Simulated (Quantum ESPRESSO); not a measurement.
```
Wannier-interpolated electron–phonon scattering in Pb (Fm-3m)
1.0
     0.00000    2.46604    2.46604
     2.46604    0.00000    2.46604
     2.46604    2.46604    0.00000
Pb
1
Direct
  0.00000 0.00000 0.00000
# method: DFT PBEsol, scalar-relativistic, plane waves, PseudoDojo 0.4.1 norm-conserving pseudopotentials
# program: Quantum ESPRESSO 7.5
# settings of one run: cutoff 761.9 eV, cold occupations, smearing width 0.2721 eV, n Wannier 4, projections Pb: s;p, frozen window top 5 eV over the Fermi level, coarse k mesh 12×12×12, 4×4×4 q-mesh, 16×16×16 k-mesh, fine q mesh 24×24×24, fine mesh 48×48×48, delta width 0 eV; 0 is adaptive, window 0.32 eV, temperatures (150, 200, 273, 300, 400, 500) K
# cost: 15 runs, 61 min in all on 8 MPI ranks of Arm Neoverse V2, shared host (the runs of this entry)
# notes: The last refinement of the mesh moved the resistivity by 11 %, so it is not converged, and no rank of the meshes against a measured value means much. N(E_F) runs from 0.27 to 0.30 states/eV a spin over these sums; λ is quoted for fine k 40×40×40, q 20×20×20, width 0.1 eV, and it is not converged. Between 150 and 500 K the resistivity rises by a factor of 3.57, against 3.33 for a straight line through the origin. Spin–orbit coupling is left out, though Pb is heavy. The q mesh of ph.x (4×4×4), the k mesh and smearing of the ground state (16×16×16) and EPW’s coarse k mesh (12×12×12) were not varied. Only scattering by harmonic phonons counts; impurities, grain boundaries and thermal expansion are left out, and μ* is typed.
# Wannier functions, band error: 4 functions; 8 meV r.m.s.
# coupling constant λ, fine k 40×40×40, q 20×20×20, width 0.1 eV, window 0.41 eV: 1.01
# ħω_log: 5.76 meV
# Tc at μ* = 0.13, Allen–Dynes: 4.3 K
# resistivity at 300 K, 24×24×24: 9.14 μΩ cm
# resistivity at 300 K, 32×32×32: 8.92 μΩ cm
# resistivity at 300 K, 40×40×40: 9.24 μΩ cm
# resistivity at 300 K, 48×48×48: 10.2 μΩ cm
```

[The logs of pw.x and epw.x are selected lines.]

[Logs are printed without paths, hosts, clocks, repeated set-up lines and the standing remarks that a program may print on its own settings, such as how far it seeks lower states.]

[Hosts, paths, dates, database ids (printed as entryN), source tags and the programs' standing remarks are cut or masked in the printed files.]
